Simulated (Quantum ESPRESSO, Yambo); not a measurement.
# Mg2Si (Fm-3m): G0W0 with Yambo, start to end, part 3 of 3

How does a plane-wave GW calculation on Mg2Si (Fm-3m) run from the first input to the gap?

Quantum ESPRESSO 7.5 and Yambo 5.3.0; PBE and many-body steps on it, plane waves. Known limits of the many-body steps: not at the basis limit; coarse k mesh.

So far. Step 3 (Bands along the symmetry lines): The gap is 0.203 eV, as in the run before at this level. Step 4 (Empty states on the mesh, 4×4×4 mesh, 586 bands): On this mesh the gap is 0.203 eV.

## (6) Screening and self-energy, 4×4×4 mesh, 246 bands, screening to 217.7 eV

Now the one-shot GW correction: screening in the RPA, then the self-energy of the levels asked for.

This step: G0W0 on PBE, plane waves, norm-conserving pseudopotentials.

gw2.in reads:

```
HF_and_locXC
gw0
dyson
ppa
em1d
rim_cut
RandQpts= 1000000
RandGvec= 1 RL
EXXRLvcs= 76 Ry
VXCRLvcs= 304 Ry
Chimod= "HARTREE"
% BndsRnXp
 1 | 246 |
%
NGsBlkXp= 16 Ry
% LongDrXp
 1 | 1 | 1 |
%
% GbndRnge
 1 | 246 |
%
DysSolver= "n"
ExtendOut
PPAPntXp= 27.21138 eV
% QPkrange
 1 | 1 | 11 | 14 |
 7 | 7 | 11 | 14 |
%
```

Started as:

```sh
OMP_NUM_THREADS=1 mpirun -n 4 yambo -F gw2.in -J gw2 -C gw2 > gw2.log
```

What it wrote:

```text
 Yambo, version 5.3.0

 [02] CORE Variables Setup
 =========================

  [... cell, symmetries and grids as in the set-up ...]

  [02.05] Energies & Occupations
  ==============================

  [X] === General ===
  [X] Electronic Temperature                        :  0.000000  0.000000 [eV K]
  [X] Bosonic    Temperature                        :  0.000000  0.000000 [eV K]
  [X] Finite Temperature mode                       : no
  [X] El. density                                   :  0.37493E+24 [cm-3]
  [X] Fermi Level                                   :  5.863858 [eV]

  [X] === Gaps and Widths ===
  [X] Conduction Band Min                           :  0.202745 [eV]
  [X] Valence Band Max                              :  0.000000 [eV]
  [X] Filled Bands                                  :  12
  [X] Empty Bands                                   :    13   586
  [X] Direct Gap                                    :  1.861212 [eV]
  [X] Direct Gap localized at k                     :  1
  [X] Indirect Gap                                  :  0.202745 [eV]
  [X] Indirect Gap between kpts                     :   1   7
  [X] Last valence band width                       :  2.659366 [eV]
  [X] 1st conduction band width                     :  2.470837 [eV]

 [03] Transferred momenta grid and indexing
 ==========================================

 IBZ Q-points                                      :   8
 BZ  Q-points                                      :   64

 K/Q-points units:
 rlu = crystal or reduced units; cc = cartesian coordinates; iku = interal k-units

 Q [1]          [rlu]:  0.000000  0.000000  0.000000
 Q [2]          [rlu]: -0.54531E-17 -0.54531E-17  0.25000
 Q [3]          [rlu]:  0.10906E-16  0.10906E-16 -0.50000
 Q [4]          [rlu]:  0.74882E-17  0.25000      0.25000
 Q [5]          [rlu]:  0.17297E-16  0.25000      0.50000
 Q [6]          [rlu]:  0.10906E-16  0.25000     -0.25000
 Q [7]          [rlu]: -0.14976E-16 -0.50000     -0.50000
 Q [8]          [rlu]:  0.250000 -0.500000 -0.250000

 [04] Coloumb potential Random Integration (RIM)
 ===============================================

  [04.01] RIM initialization
  ==========================

  * Diagonal components only detected *

  8 x (sBL volume)        :  0.071778 [a.u.]
  sBZ random points       :  1000000
  Points outside the sBZ  :   7968281
  RL volume               :  0.574225 [a.u.]
  Integrated volume       :  0.576510 [a.u.]

  [04.02] RIM integrals
  =====================

  Gamma point sphere radius             :  0.075384 [a.u.]
  Points outside the sphere             :   800476
  [Int_sBZ(q=0) 1/q^2]*(Vol_sBZ)^(-1/3) =:  7.776341
                                 should be <:  7.795600

  Summary of Coulomb integrals for non-metallic bands |Q|[au] RIM/Bare

  Q [1] 0.100000E-4 0.997530 * Q [2] 0.226729 1.068569
  Q [4] 0.261805 1.067204 * Q [6] 0.370248 1.029847
  Q [5] 0.434154 1.022730 * Q [3] 0.453459 1.020753
  Q [7] 0.523609 1.017560 * Q [8] 0.585413 1.014308

 [WARNING] [Xp] User bands 1-246 break level degeneracy

 [05] Dipoles
 ============

  [05.01] Setup: observables and procedures
  =========================================

 [06] Dynamic Dielectric Matrix (PPA)
 ====================================

 [WR./gw2//ndb.pp]---------------------------------------------------------------
  Brillouin Zone Q/K grids (IBZ/BZ)                :    8   64    8   64
  RL vectors                                       :   5817 [WF]
  Coulomb cutoff potential                         : none
  Electronic Temperature                           :  0.000000 [K]
  Bosonic    Temperature                           :  0.000000 [K]
  PPA    diel. fun.  energies                      : Perdew, Burke & Ernzerhof(X)+Perdew, Burke & Ernzerhof(C)
  wavefunctions                                    : Perdew, Burke & Ernzerhof(X)+Perdew, Burke & Ernzerhof(C)
  Global Gauge                                     : length
  X matrix size                                    :   531
  X band range                                     :    1  246
  X e/h energy range                               : -1.000000 -1.000000 [eV]
  X Time ordering                                  : R
  X Hxc Kernel                                     : HARTREE
  X Drude frequency                                :  0.000000  0.000000
  X poles                                          :  100.0000 [o/o]
  RL vectors in the sum                            :   5817
  [r,Vnl] included                                 : yes
  Field direction                                  :  0.577350E-5  0.577350E-5  0.577350E-5
  BZ energy Double Grid                            : no
  BZ energy DbGd points                            : 0
  BZ Q point size factor                           : -1.000000
  X Optical Averaged directions                    : none

 [07] Local Exchange-Correlation + Non-Local Fock
 ================================================

 [VXC] Plane waves :   38781
 [EXS] Plane waves :   4957

 QP @ state[ 1 ] K range:  1  1
 QP @ state[ 1 ] b range:  11  14
 QP @ state[ 2 ] K range:   7   7
 QP @ state[ 2 ] b range:  11  14

 [xc] Functional : Perdew, Burke & Ernzerhof(X)+Perdew, Burke & Ernzerhof(C)
 [xc] LIBXC used to calculate xc functional
  PP Number of Atomic Species                      :  2
  NLCC RL compoments                               :   38781
  PP Number of Atomic Species                      :  2
  NLCC RL compoments                               :   38781

 [xc] E_xc :  -17.07147 [Ha]
      E_xc :  -34.14294 [Ry]

  Local XC kind (lXC) : Perdew, Burke & Ernzerhof(X)+Perdew, Burke & Ernzerhof(C)
  Non-Local XC kind (nlXC) : Hartree-Fock

  Corrections @ K [1] :  [eV]
 <11|nlXC|11> = -11.28473 -0.58703E-18 <11|lXC|11> = -10.07632 -0.21194E-20
 <12|nlXC|12> = -11.28474  0.56716E-17 <12|lXC|12> = -10.07632 -0.28327E-20
 <13|nlXC|13> = -5.185834  0.45188E-18 <13|lXC|13> = -9.238954  0.12082E-20
 <14|nlXC|14> = -5.463034 -0.27042E-17 <14|lXC|14> = -9.525676 -0.39270E-22

  Corrections @ K [7] :  [eV]
 <11|nlXC|11> = -11.85464 -0.12707E-17 <11|lXC|11> = -9.783830 -0.37440E-20
 <12|nlXC|12> = -11.85472 -0.90501E-17 <12|lXC|12> = -9.783830 -0.91459E-16
 <13|nlXC|13> = -4.453223 -0.31653E-17 <13|lXC|13> = -7.735276 -0.36878E-16
 <14|nlXC|14> = -5.995907  0.51281E-17 <14|lXC|14> = -9.451224  0.41304E-16

 [08] Dyson equation: Newton solver
 ==================================

  [08.01] G0W0 (W PPA)
  ====================

  [  GW  ] Bands range     :    1  246
  [GW/PPA] G damping       :  0.100000 [eV]

  QP @ state[ 1 ] K range:  1  1
  QP @ state[ 1 ] b range:  11  14
  QP @ state[ 2 ] K range:   7   7
  QP @ state[ 2 ] b range:  11  14

   Sc/G bands                                       :    1  246
   Sc/G damping                                     :  0.100000 ev
   Sc bands terminator                              : no
   Sx RL components                                 :   4957

   QP @ state[ 1 ] K range                          :  1  1
   QP @ state[ 1 ] b range                          :  11  14
   QP @ state[ 2 ] K range                          :   7   7
   QP @ state[ 2 ] b range                          :  11  14
   GF energies kind                                 : Perdew, Burke & Ernzerhof(X)+Perdew, Burke & Ernzerhof(C)
   GF WF`s kind                                     : Perdew, Burke & Ernzerhof(X)+Perdew, Burke & Ernzerhof(C)
   Xs energies kind                                 : Perdew, Burke & Ernzerhof(X)+Perdew, Burke & Ernzerhof(C)
   Xs WF`s kind                                     : Perdew, Burke & Ernzerhof(X)+Perdew, Burke & Ernzerhof(C)

 [11] Game Over & Game summary
```

Hardware: 4 MPI ranks of Arm Neoverse V2, shared host.

Numbers from this step:

- G0W0 gap on the points computed: 0.6682 eV
- starting gap on the mesh: 0.2027 eV
- k of the valence top: 0, 0, 0
- k of the conduction bottom: 0, -0.5, -0.5
- least direct G0W0 gap on the computed points: 2.363 eV
- Z at the valence top: 0.7609
- Z at the conduction bottom: 0.7825

The gap on the mesh goes from 0.20 eV to 0.67 eV, a correction of +0.47 eV.

Limits: finite bands, cutoff and mesh; coarse k mesh. v1 is the top filled band, c1 the lowest empty one. The levels before and after the correction (eV, zero at the valence-band top of each column):

|  | conduction bottom | valence top |
| --- | --- | --- |
| Kohn-Sham | 0.20 | 0.00 |
| G0W0 | 0.67 | 0.00 |

|  | level | energy (eV) |
| --- | --- | --- |
| Kohn-Sham | Γ v2-v1 | 0.000 |
| Kohn-Sham | Γ c1 | 1.861 |
| Kohn-Sham | Γ c2 | 2.564 |
| Kohn-Sham | (0 -0.5 -0.5) v2-v1 | -1.947 |
| Kohn-Sham | (0 -0.5 -0.5) c1 | 0.203 |
| Kohn-Sham | (0 -0.5 -0.5) c2 | 0.407 |
| G0W0 | Γ v2-v1 | 0.000 |
| G0W0 | Γ c1 | 2.363 |
| G0W0 | Γ c2 | 3.304 |
| G0W0 | (0 -0.5 -0.5) v2-v1 | -1.943 |
| G0W0 | (0 -0.5 -0.5) c1 | 0.668 |
| G0W0 | (0 -0.5 -0.5) c2 | 1.036 |

## (7) Where the time went

Times are wall times on the hardware named with each run. The host was busy with other work, so they are no guide to cost.

| step | time | memory (GiB) |
| --- | --- | --- |
| ground state | 5.6 s | 0.28 |
| bands along the symmetry lines | 5 s | 0.24 |
| empty states on the mesh | 1.7 min | 1.3 |

## (8) Results

```json
{
 "PBE gap": "0.20 eV, indirect",
 "G0W0 gap on the mesh": "0.67 eV",
 "GW settings": "4×4×4 mesh, 246 bands, screening to 217.7 eV, Godby-Needs plasmon pole",
 "known limits": "not at the basis limit; coarse k mesh"
}
```

In words: G0W0 moves the gap on the mesh from 0.20 eV to 0.67 eV (+0.47 eV), with Z of 0.76 and 0.78 at the edges. Only 2 of the mesh's irreducible points were corrected, so a valley elsewhere could overtake. The dearest step here is «screening and self-energy». Bands and cutoff are finite, so the gap is not at the basis limit. The miss can reach some tenths of an eV and take either sign; the mesh is an error of its own. In the G0W0 run levels were corrected at 2 k points alone, so a gap called «on the mesh» is the least over those, and an edge elsewhere would be missed. The 4×4×4 mesh is coarse for this cell, which bears on the long-range parts of exchange and screening.

[Paths, hosts, dates, memory and timing lines, banners, echoed tables and standing remarks are left out of the program output.]

[Logs are printed without paths, hosts, clocks, repeated set-up lines and the standing remarks that a program may print on its own settings, such as how far it seeks lower states.]

[Runs of the session that timed out or met a known fault of the program may be left out.]

[Hosts, paths, dates, database ids (printed as entryN), source tags and the programs' standing remarks are cut or masked in the printed files.]
